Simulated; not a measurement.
# The vacancy V_N in AlN (P6_3mc) at charge 0, part 2 of 3

Aim: the structure, spin and electronic states of V_N in AlN (P6_3mc) with charge 0. The model is a cell of 128 host atoms with 1 N taken out.

Plane-wave PAW DFT, PBEsol and HSE06; relaxation and single points of a defect supercell.

So far: The structure; Relaxing the atoms, PBEsol.

### 3. Single point on the relaxed structure

Level of this step: plane-wave PAW DFT, PBEsol; single point of a supercell; PAW set soft_1.

The energy is taken again at the zone centre alone, on the same structure.

The sampling is now the zone centre alone.

q0_M1.gamma/input.yaml reads:

```yaml
crystal:
  checkpoint: "../q0_M1.relax.run"
  host: checkpoint
basis:
  ecutwfc: 420
  xc_grid: 2
hamiltonian:
  xc: pbesol
  pseudopotentials: { kind: paw, paw: { folder: soft_1 }, xc_functional: pbe }
kpoints:
  mp_grid: { grid: [1, 1, 1] }
magnetization:
  spin_polarized: true
  initial_magnetization: 1
  spin_locking: { lock_magnetization: hard }
scf:
  occupations: { method: fixed }
  max_iter: 60
output:
  forces: true
  charged_corrections:
    epsilon: [4.49, 4.49, 4.72]
    static_epsilon: [8.15, 8.15, 9.65]
    defect_position: [0.553575, 0.636908, 0.75]
  eigenvalues: true
checkpoint:
  read: "../q0_M1.relax.run"
  write: "../q0_M1.gamma.run"
  compress: false
  write_wavefunctions: false
  write_every: 100000
```

Run with:

```console
$ dft run input.yaml --threads 8 --pin off --max-ram 18841MiB --backend cpu --events-out ev --progress --plain --runs-dir out
```

Numbers of over 12 decimals in the logs are rounded to 6 here.

Output:

```text
[...]
crystal.checkpoint: the structure is that of <dir>, a `relax` run, at its step 13: its result, under pbesol at a charge of 0 e; 127 atoms read, 0 with a starting moment; crystal.structure_sha256 for this input is
[...]
Crystal: 127 atoms, lattice volume = 1338.931 Å³
Basis set: ecut = 420 eV, 26161 PW (Γ), exchange–correlation on 200×200×160 points (8 copies of the dense FFT grid, shifted against one another)
Bands: 381, of which v1, the nominal top of the filled ones, is band 254 counted from 1 (253 counted from 0)
Symmetry: 1 space group operations
[...]
k-points: 1
[...]
Stability of the state it starts from, as read at its close in the collinear treatment: not read negative (Ritz values of 1 − χ₀K, real part plus size of imaginary part, from 1.1 to 1.3, by its mixing steps under no symmetry); [...]
Starting moments: Σ|m| = 1 μB on 127 of 127 sites; this step starts from the density that it was given
[...]
iter 1 solved again at ethr=6.04e-6 eV; its pass at ethr=3.10e-3 eV (dr2=3.06e-2 eV) is discarded
[...]
SCF iter   9: F=-57596.214371 eV  HF=-57596.214371 eV  |F-HF|=3.49e-10  |Δ(HF+E_count)|=   1.99e-9  Δρ=1.02e-7 (↑1.02e-7 ↓9.38e-8)  dr2=4.98e-10  dr2_m=5.92e-12  M=1.000 μB ∫|m|=1.081 μB  ethr=1.00e-12  ⟨swp⟩=2.5  Hψ=1278  notcnv=0
SCF 1 converged in 9 iterations: F = -57596.214371 eV  dr2 = 4.98e-10
[...]
SCF converged after 9 iterations
[...]
Magnetization: 1.0000 μB (254.0000 up, 253.0000 down)
Absolute magnetization: 1.0862 μB (∫|ρ↑−ρ↓|, with the PAW one-centre terms)
[...]
Per-site moments (μB) at R_I (Å): [(1.2278956986798427e-5, 0.780086), (-0.00019834, 0.777574), (1.1818266487726354e-5, 0.779586), [... 124 left out ...]
Free energy (F): -57596.214371 eV
[...]
Internal energy: -57596.214371 eV  (E = F + TS)
E sigma→0 (E₀):  -57596.214371 eV
Fermi energy:    10.246016 (↑ 10.246016, ↓ 7.146638) eV
[...]
--- Forces (eV/Å), atoms counted from 1 ---
  atom   1  Al    -0.01177911     0.00695811    -0.01976213
  atom   2  Al    -0.00171319     0.03278219    -0.00999265
  [... 48 atoms left out ...]
  atom  51  Al    -0.08892056    -0.01621062    -0.05845118
  [... 3 atoms left out ...]
  atom  55  Al    -0.07523809    -0.01286165    -0.01668949
  [... 34 atoms left out ...]
  atom  90  N     -0.01726051    -0.02871075    -0.00732901
  [... 3 atoms left out ...]
  atom  94  N      0.01504235     0.01577152    -0.01025504
  [... 7 atoms left out ...]
  atom 102  Al    -0.01153980     0.07388405     0.09789622
  [... 3 atoms left out ...]
  atom 106  N     -0.05316338    -0.05509629    -0.01777975
  [... 2 atoms left out ...]
  atom 109  N      0.01452387    -0.00278388     0.02783404
  [... 4 atoms left out ...]
  atom 114  Al     0.00634781     0.03449860    -0.05413079
  [... 2 atoms left out ...]
  atom 117  Al     0.06813531    -0.02289599     0.04546328
  [... 6 atoms left out ...]
  atom 124  N      0.01370552    -0.00684715     0.00551998
  [... 3 atoms left out ...]
  max |Σ_I F_I| component: 4.38e-6 eV/Å
--- Band table (eV) ---
[...]
```

Wall time 23 s (8 threads of Arm Neoverse V1, shared host); peak memory 3.2 GiB; 3 min of CPU time.

Under PBEsol at the zone centre alone the largest force component on this structure is 0.10 eV/Å. Filled and empty levels lie 0.71 eV apart.

The largest moments in the atoms' spheres: N32 0.04, N126 0.03, Al117 0.03, N107 0.03, Al51 0.02, N59 0.02 μB.

### 4. Single point on the relaxed structure

This run also reports how far each state near the gap is spread, and the spin density at the nuclei.

The sampling is now one point at (¼, ¼, ¼).

q0_M1.quarter/input.yaml, as its differences from q0_M1.gamma/input.yaml of step 3:

```diff
@@ -10,3 +10,3 @@
 kpoints:
-  mp_grid: { grid: [1, 1, 1] }
+  mp_grid: { grid: [1, 1, 1], shift: [0.25, 0.25, 0.25] }
 magnetization:
@@ -25,5 +25,11 @@
   eigenvalues: true
+  eigenstates: { localisation: true }
+  populations: true
+  efg: {}
+  write_density: true
+  write_potential: true
+  volumetric_format: npy
 checkpoint:
   read: "../q0_M1.relax.run"
-  write: "../q0_M1.gamma.run"
+  write: "../q0_M1.quarter.run"
   compress: false
```

Output:

```text
[...]
Crystal: 127 atoms, lattice volume = 1338.931 Å³
Basis set: ecut = 420 eV, 26161 PW (Γ), exchange–correlation on 200×200×160 points (8 copies of the dense FFT grid, shifted against one another)
Bands: 381, of which v1, the nominal top of the filled ones, is band 254 counted from 1 (253 counted from 0)
Symmetry: 1 space group operations
[...]
k-points: 1
[...]
SCF iter   1: F=—  HF=-57597.437503 eV  |F-HF|=—  |Δ(HF+E_count)|=         —  Δρ=2.37e-7 (↑2.37e-7 ↓2.00e-7)  dr2=1.75e-9  dr2_m=1.71e-10  M=1.000 μB ∫|m|=1.076 μB  β_m=0.30  ethr=1.09e-12  ⟨swp⟩=4.0  Hψ=1768  notcnv=0
[...]
SCF iter   2: F=-57597.437503 eV  HF=-57597.437503 eV  |F-HF|=3.49e-10  |Δ(HF+E_count)|=  2.18e-10  Δρ=1.70e-7 (↑1.70e-7 ↓1.35e-7)  dr2=7.80e-10  dr2_m=1.10e-10  M=1.000 μB ∫|m|=1.076 μB  ethr=1.00e-12  ⟨swp⟩=5.0  Hψ=2483  notcnv=0
[...]
atom 124  N  V_zz =    +1.055162   η = 0.4483   by run symmetry: allowed
[...]
--- Band table (eV) ---
[...]
--- Löwdin populations: 127 sites ---
  site symbol       q [e]    m [muB]
     0     Al      1.9425     0.0000
     1     Al      1.9429     0.0005
[...]
50     Al      2.1868     0.1568
[...]
54     Al      2.1905     0.1244
[...]
89      N      5.9793    -0.0027
[...]
93      N      5.9778    -0.0019
[...]
101     Al      2.1965     0.1176
[...]
105      N      5.9824     0.0076
[...]
108      N      5.9830     0.0061
  [... 4 atoms left out ...]
   113     Al      1.9652     0.0093
  [... 2 atoms left out ...]
   116     Al      2.2141     0.2142
  [... 6 atoms left out ...]
   123      N      5.9748    -0.0025
  [... 3 atoms left out ...]
  spilling = 0.007869 (of n_electrons = 507.000000)
[key lines of the parts left out:]
SCF converged after 2 iterations
Magnetization: 1.0000 μB (254.0000 up, 253.0000 down)
Free energy (F): -57597.437503 eV
Fermi energy:    10.172155 (↑ 10.172155, ↓ 7.304200) eV
```

Wall time 42 s (8 threads); peak memory 5 GiB; 5.4 min of CPU time.

States next to the filling edge at the first k-point, on the run's own zero (eigenstates.tsv). The participation number counts the atoms that a state is spread over, of 127; bands count from 0.

```tsv
spin	band	energy (eV)	occupation	participation	largest share on	share
down	247	6.620	1.00	68.0	N9	0.03
down	248	6.646	1.00	67.4	N105	0.03
down	249	6.686	1.00	55.5	N60	0.03
down	250	6.721	1.00	60.9	N25	0.04
down	251	6.752	1.00	66.8	N73	0.03
down	252	7.304	1.00	14.4	Al102	0.13
down	253	10.871	0.00	12.8	Al117	0.18
down	254	11.032	0.00	15.3	Al51	0.14
down	255	11.139	0.00	12.9	Al55	0.16
down	256	12.156	0.00	111.1	N60	0.02
down	257	12.182	0.00	110.1	N28	0.02
up	248	6.643	1.00	67.5	N105	0.03
up	249	6.683	1.00	55.2	N60	0.03
up	250	6.715	1.00	61.0	N25	0.04
up	251	6.749	1.00	66.6	N73	0.03
up	252	7.082	1.00	17.0	Al102	0.12
up	253	10.172	1.00	11.5	Al117	0.17
up	254	10.923	0.00	14.7	Al102	0.15
up	255	11.010	0.00	13.6	Al55	0.15
up	256	12.141	0.00	112.2	Al117	0.02
up	257	12.162	0.00	112.0	N92	0.02
up	258	12.206	0.00	109.4	Al51	0.02
```

Under PBEsol at one point at (¼, ¼, ¼), the highest filled state is spin up, spread over 12 of 127 atoms, and the lowest empty one, 0.70 eV above it, is spin down, spread over 13 of 127 atoms.

Valence electrons by atom (Löwdin), nearest atoms first, with the excess over far atoms of the same element, which can also hold differences between inequivalent host sites (the log counts sites from 0):

```tsv
atom	distance from the centre (Å)	electrons	excess
Al102	1.81	2.196	0.254
Al55	1.85	2.191	0.248
Al117	1.90	2.214	0.271
Al51	1.90	2.187	0.244
N124	3.00	5.975	-0.020
N94	3.02	5.978	-0.017
N106	3.06	5.982	-0.013
N90	3.06	5.979	-0.016
```

The largest moments in the atoms' spheres: N32 0.04, Al117 0.03, N126 0.03, N107 0.02, Al51 0.02, N59 0.02 μB.

Isotropic hyperfine couplings from the contact spin densities (Fermi contact term with core polarisation, no dipolar part), the largest:

```tsv
atom	isotope	distance from the centre (Å)	contact spin density (e/Å³)	A (MHz)
Al117	27Al	1.90	1.69	292.4
Al51	27Al	1.90	0.989	170.9
Al55	27Al	1.85	0.957	165.2
Al102	27Al	1.81	0.330	57.0
Al37	27Al	4.80	0.178	30.8
Al103	27Al	4.82	0.164	28.4
N32	14N	3.16	0.492	23.5
Al22	27Al	4.79	0.129	22.3
N107	14N	3.16	0.370	17.7
N126	14N	3.14	0.358	17.2
```

Spin density in the ab plane at fractional z = 0.750, through the centre, with atoms of Al and N within 0.45 Å of it.

Values in units of 1e-2 e/Å³, 13 rows by 16 columns, each cell a mean:
```
 0.0  0.0  0.0  0.0  0.0  0.0  0.0  0.0  0.0  0.0  0.0  0.0  0.0  0.0  0.0  0.0
 0.0  0.0  0.0  0.0  0.0  0.0  0.0  0.0  0.0  0.0  0.0  0.0  0.0  0.0  0.0  0.0
 0.0  0.0  0.0  0.0  0.0  0.0  0.0  0.0  0.0  0.0  0.0  0.0  0.0  0.0  0.0  0.0
 0.0  0.0  0.0  0.0  0.0  0.0  0.2  0.9  0.4  0.2  1.1  0.5  0.9  0.5  0.2  0.0
 0.0  0.0  0.0  0.0  0.0  0.1  1.4  4.5  1.5  1.7  3.8  1.1  1.7  0.5  0.2  0.0
 0.0  0.0  0.0  0.0  0.0  0.0  0.5  2.1  0.8  0.8  0.8  0.1  0.1  0.0  0.0  0.0
 0.0  0.0  0.0  0.0  0.0  0.0  0.0  0.1 -0.1  0.0  0.0  0.0  0.0  0.0  0.0  0.0
 0.0  0.0  0.0  0.0  0.0  0.0  0.0  0.0 -0.1  0.0  0.0  0.0  0.0  0.0  0.0  0.0
 0.0  0.0  0.0  0.0  0.0  0.0  0.0  0.0  0.0  0.0  0.0  0.0  0.0  0.0  0.0  0.0
 0.0  0.0  0.0  0.0  0.0  0.0  0.0  0.0  0.0  0.0  0.0  0.0  0.0  0.0  0.0  0.0
 0.0  0.0  0.0  0.0  0.0  0.0  0.0  0.0  0.0  0.0  0.0  0.0  0.0  0.0  0.0  0.0
 0.0  0.0  0.0  0.0  0.0  0.0  0.0  0.0  0.0  0.0  0.0  0.0  0.0  0.0  0.0  0.0
 0.0  0.0  0.0  0.0  0.0  0.0  0.0  0.0  0.0  0.0  0.0  0.0  0.0  0.0  0.0  0.0
```
Columns run along a (14.7 Å), rows up along b (14.7 Å). Atoms in or near the plane, at fractional coordinates: Al at (0.21, 0.29), Al at (0.46, 0.04), Al at (0.17, 0.08), Al at (0.42, 0.33), N at (0.05, 0.14), N at (0.30, 0.39), N at (0.01, 0.43), N at (0.26, 0.18), Al at (0.21, 0.79), Al at (0.45, 0.54), Al at (0.17, 0.58), Al at (0.42, 0.83), N at (0.05, 0.64), N at (0.30, 0.89) and more.

Valence density in the ab plane at fractional z = 0.750, through the centre, with atoms of Al and N within 0.45 Å of it. It is the smooth field of the valence electrons, not physical close to the nuclei.

Values in e/Å³, 13 rows by 16 columns, each cell a mean:
```
2.1 0.3 0.1 0.1 0.4 0.5 0.1 0.9 2.1 0.3 0.1 0.1 0.4 0.5 0.1 0.9
1.1 0.2 0.1 0.2 2.0 1.8 0.2 0.7 1.1 0.2 0.1 0.2 2.0 1.8 0.2 0.7
0.1 0.1 0.1 0.1 0.3 0.3 0.1 0.1 0.1 0.1 0.1 0.1 0.4 0.3 0.1 0.1
0.2 0.2 0.1 0.6 1.4 0.3 0.1 0.1 0.1 0.1 0.1 0.6 1.5 0.3 0.1 0.1
1.9 1.8 0.2 1.0 1.8 0.3 0.1 0.1 0.2 0.2 0.2 0.8 1.9 0.3 0.1 0.2
0.7 0.5 0.1 0.1 0.1 0.1 0.1 0.1 0.2 0.1 0.1 0.1 0.1 0.1 0.1 0.1
0.7 0.2 0.1 0.1 0.1 0.1 0.1 0.4 0.9 0.2 0.1 0.1 0.1 0.1 0.1 0.4
2.4 0.4 0.1 0.1 1.5 1.4 0.2 1.1 2.3 0.3 0.1 0.1 1.4 1.4 0.2 1.1
0.2 0.1 0.1 0.2 1.2 0.9 0.1 0.2 0.2 0.1 0.1 0.2 1.2 1.0 0.1 0.2
0.1 0.1 0.1 0.2 0.4 0.1 0.1 0.1 0.1 0.1 0.1 0.2 0.4 0.1 0.1 0.1
0.9 0.9 0.2 1.1 2.5 0.4 0.1 0.1 0.9 0.9 0.2 1.1 2.5 0.4 0.1 0.1
1.7 1.4 0.2 0.4 0.5 0.1 0.1 0.2 1.7 1.4 0.2 0.4 0.5 0.1 0.1 0.2
0.3 0.2 0.1 0.1 0.1 0.1 0.1 0.1 0.3 0.2 0.1 0.1 0.1 0.1 0.1 0.1
```
Columns run along a (14.7 Å), rows up along b (14.7 Å). Atoms in or near the plane, at fractional coordinates: Al at (0.21, 0.29), Al at (0.46, 0.04), Al at (0.17, 0.08), Al at (0.42, 0.33), N at (0.05, 0.14), N at (0.30, 0.39), N at (0.01, 0.43), N at (0.26, 0.18), Al at (0.21, 0.79), Al at (0.45, 0.54), Al at (0.17, 0.58), Al at (0.42, 0.83), N at (0.05, 0.64), N at (0.30, 0.89) and more.

Electrostatic potential energy in the ab plane at fractional z = 0.750, through the centre, with atoms of Al and N within 0.45 Å of it. With pseudopotentials it is smooth inside the atoms' cores, unlike the true potential.

Values in eV, 13 rows by 16 columns, each cell a mean:
```
-18   9  10  11   7   7   8  -3 -17   9  10  11   7   7   8  -3
 -4  10   9   5 -16 -14   1  -3  -4  10   9   6 -17 -14   1  -3
 10  11   0   5   1   5   1   0  10  11   0   5   1   5   1   0
 10  10   6  -3  -9   9  10  11   9  10   5  -2 -10   9   9  11
-15 -14   2  -5 -14   9  10   9  11  10   2  -4 -15   9  10   9
 -2   2   2  -1  10  11   1   2   3   5   1  -1  10  11   2   2
 -1   9   6   9  10  10   3  -1  -2  10   7   9  10  10   3   0
-23   8  10  11  -8  -7   5  -5 -21   8  10  11  -7  -7   6  -5
  9  11   4   1  -7  -4   3  -1   9  11   4   1  -7  -4   3  -1
 10  10   1   2   3   9   3   6  10  10   1   2   3   8   2   6
  0   0   8  -4 -25   8  11  11   0   0   8  -4 -25   8  11  11
-13 -10   1  -1   5  11   7   2 -13 -10   1  -1   5  11   7   2
  2   7   1   3  10  11   0   4   2   7   1   3  10  11   0   4
```
Columns run along a (14.7 Å; values clipped at the 3rd and 97th percentile), rows up along b (14.7 Å). Atoms in or near the plane, at fractional coordinates: Al at (0.21, 0.29), Al at (0.46, 0.04), Al at (0.17, 0.08), Al at (0.42, 0.33), N at (0.05, 0.14), N at (0.30, 0.39), N at (0.01, 0.43), N at (0.26, 0.18), Al at (0.21, 0.79), Al at (0.45, 0.54), Al at (0.17, 0.58), Al at (0.42, 0.83), N at (0.05, 0.64), N at (0.30, 0.89) and more.

### 5. Single point

Defect states can disperse in a cell of this size, so the energy is taken again at a 2×2×2 shifted mesh, on the relaxed structure.

The sampling is now a 2×2×2 shifted mesh.

q0_M1.mesh/input.yaml reads:

```yaml
crystal:
  checkpoint: "../q0_M1.relax.run"
  host: checkpoint
basis:
  ecutwfc: 420
  xc_grid: 2
hamiltonian:
  xc: pbesol
  pseudopotentials: { kind: paw, paw: { folder: soft_1 }, xc_functional: pbe }
kpoints:
  mp_grid: { grid: [2, 2, 2], shift: [0.5, 0.5, 0.5] }
magnetization:
  spin_polarized: true
  initial_magnetization: 1
  spin_locking: { lock_magnetization: hard }
scf:
  occupations: { method: fixed }
  max_iter: 60
output:
  forces: true
  charged_corrections:
    epsilon: [4.49, 4.49, 4.72]
    static_epsilon: [8.15, 8.15, 9.65]
    defect_position: [0.553575, 0.636908, 0.75]
  eigenvalues: true
checkpoint:
  read: "../q0_M1.relax.run"
  write: "../q0_M1.mesh.run"
  compress: false
  write_wavefunctions: false
  write_every: 100000
```

Output:

```text
[...]
Crystal: 127 atoms, lattice volume = 1338.931 Å³
Basis set: ecut = 420 eV, 26161 PW (Γ), exchange–correlation on 200×200×160 points (8 copies of the dense FFT grid, shifted against one another)
Bands: 381, of which v1, the nominal top of the filled ones, is band 254 counted from 1 (253 counted from 0)
Symmetry: 1 space group operations
[...]
k-points: 4 of 8 (time reversal used)
[...]
SCF iter   8: F=-57597.138893 eV  HF=-57597.138893 eV  |F-HF|=1.24e-10  |Δ(HF+E_count)|=   2.84e-9  Δρ=2.08e-7 (↑2.08e-7 ↓1.47e-7)  dr2=1.14e-9  dr2_m=1.10e-10  M=1.000 μB ∫|m|=1.069 μB  ethr=3.93e-12  ⟨swp⟩=3.0  Hψ=5867  notcnv=0
SCF 1 converged in 8 iterations: F = -57597.138893 eV  dr2 = 1.14e-9
[...]
SCF converged after 8 iterations
[...]
Magnetization: 1.0000 μB (254.0000 up, 253.0000 down)
[...]
atom   2  Al    -0.00768551     0.02773005     0.02241114
  [... 48 atoms left out ...]
  atom  51  Al    -0.10359821    -0.01875360    -0.02399778
  [... 3 atoms left out ...]
  atom  55  Al    -0.08044834    -0.02123458    -0.01918921
  [... 34 atoms left out ...]
  atom  90  N     -0.00416394    -0.00537280     0.00268233
  [... 3 atoms left out ...]
  atom  94  N      0.00512814     0.01562554    -0.01709524
  [... 7 atoms left out ...]
  atom 102  Al    -0.00585441     0.08356294     0.06831324
  [... 3 atoms left out ...]
  atom 106  N     -0.04768738    -0.03223222    -0.02015138
  [... 2 atoms left out ...]
  atom 109  N      0.01780213    -0.02672789     0.02950057
  [... 4 atoms left out ...]
  atom 114  Al     0.01161274     0.01968325    -0.01333580
  [... 2 atoms left out ...]
  atom 117  Al     0.05277537    -0.01376954    -0.00144554
  [... 6 atoms left out ...]
  atom 124  N      0.01756154    -0.00732844    -0.00490593
  [... 3 atoms left out ...]
  max |Σ_I F_I| component: 5.42e-6 eV/Å
--- Band table (eV; the first three rows and the last of 8) ---
[...]
[... further k-points left out ...]
[key lines of the parts left out:]
Free energy (F): -57597.138893 eV
Fermi energy:    10.226972 (↑ 10.226972, ↓ 7.303364) eV
```

It took 4.1 min on 8 threads; peak memory 16 GiB.

Under PBEsol at a 2×2×2 shifted mesh the largest force component on this structure is 0.10 eV/Å, so it isn't at rest in these settings. Filled and empty levels lie 0.61 eV apart.

The largest moments in the atoms' spheres: N32 0.04, Al117 0.03, N126 0.03, N107 0.03, Al51 0.02, N59 0.02 μB.

[end of part 2 of 3]

[Logs are printed without paths, hosts, clocks, repeated set-up lines and the standing remarks that a program may print on its own settings, such as how far it seeks lower states.]

[Hosts, paths, dates, database ids (printed as entryN), source tags and the programs' standing remarks are cut or masked in the printed files.]

[A defect's name tells the site on which it was built; relaxed atoms can leave that site.]

[For some hosts the program warned that the k-mesh of the response run may be too coarse for force constants and the static dielectric constant; such warnings are not shown here.]
